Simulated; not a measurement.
Records of electronic-structure calculations.

```xyz
1
Lattice="-1.582 1.582 1.582 1.582 -1.582 1.582 1.582 1.582 -1.582" Properties=species:S:1:pos:R:3 pbc="T T T" subject="Mo (Im-3m): coupling and resistivity against added charge" method="DFT PBE, scalar-relativistic, plane waves, PAW; PAW set soft_1" program="unnamed code" settings_of_one_run="cutoff 420 eV, 12×12×12 k-mesh, Methfessel-Paxton occupations, smearing width 0.2 eV, 20×20×20 scattering mesh, 4×4×4 q-mesh, PAW set soft 1" cost="11 runs, 12 min in all on 8 threads of Arm Neoverse V2, shared host (the runs of this entry)" notes="The program’s warnings: eigensolver not converged. The resistivity is not converged: the component that moves most changes by 12 % between the two finest meshes at 300 K. The cell is held at the neutral lattice, and the background stands in for dopants, which would also scatter. In the run quoted no mode is imaginary at the wavevectors of the 4×4×4 mesh; wavevectors off that mesh are interpolated. Only scattering by harmonic phonons counts; impurities, grain boundaries and thermal expansion are left out." run="PBE, q 4×4×4, k 12×12×12, scattering 20×20×20" coupling_constant_lambda="0.432" log_mean_phonon_energy_omega_log="22.0 meV" states_at_the_fermi_level="0.297 states/eV/spin/cell" resistivity_at_300_k="5.92 μΩ cm" drude_plasma_energy="8.39 eV" resistivity_times_mean_free_path="6.20 × 10⁻¹⁶ Ω m²" hall_coefficient_at_300_k="19 × 10⁻¹¹ m³/C" change_between_its_two_finest_scattering_meshes="λ 16 %, resistivity at 300 K 12 %" time_of_that_run="74 s" minus_0p2_electrons_a_cell_n_e_f_lambda_rho_300_k="0.265 states/eV a spin, 0.306, 4.08 μΩ cm" minus_0p15_electrons_a_cell_n_e_f_lambda_rho_300_k="0.268 states/eV a spin, 0.326, 4.35 μΩ cm" minus_0p1_electrons_a_cell_n_e_f_lambda_rho_300_k="0.277 states/eV a spin, 0.355, 4.74 μΩ cm" minus_0p05_electrons_a_cell_n_e_f_lambda_rho_300_k="0.286 states/eV a spin, 0.388, 5.22 μΩ cm" plus_0_electrons_a_cell_n_e_f_lambda_rho_300_k="0.297 states/eV a spin, 0.432, 5.92 μΩ cm" plus_0p05_electrons_a_cell_n_e_f_lambda_rho_300_k="0.323 states/eV a spin, 0.510, 7.07 μΩ cm" plus_0p1_electrons_a_cell_n_e_f_lambda_rho_300_k="0.382 states/eV a spin, 0.672, 8.88 μΩ cm" plus_0p15_electrons_a_cell_n_e_f_lambda_rho_300_k="0.422 states/eV a spin, 0.818, 10.7 μΩ cm" plus_0p2_electrons_a_cell_n_e_f_lambda_rho_300_k="0.447 states/eV a spin, 0.951, 12.1 μΩ cm"
Mo    0.000    0.000    0.000
```

[Logs are printed without paths, hosts, clocks, repeated set-up lines and the standing remarks that a program may print on its own settings, such as how far it seeks lower states.]

[Hosts, paths, dates, database ids (printed as entryN), source tags and the programs' standing remarks are cut or masked in the printed files.]
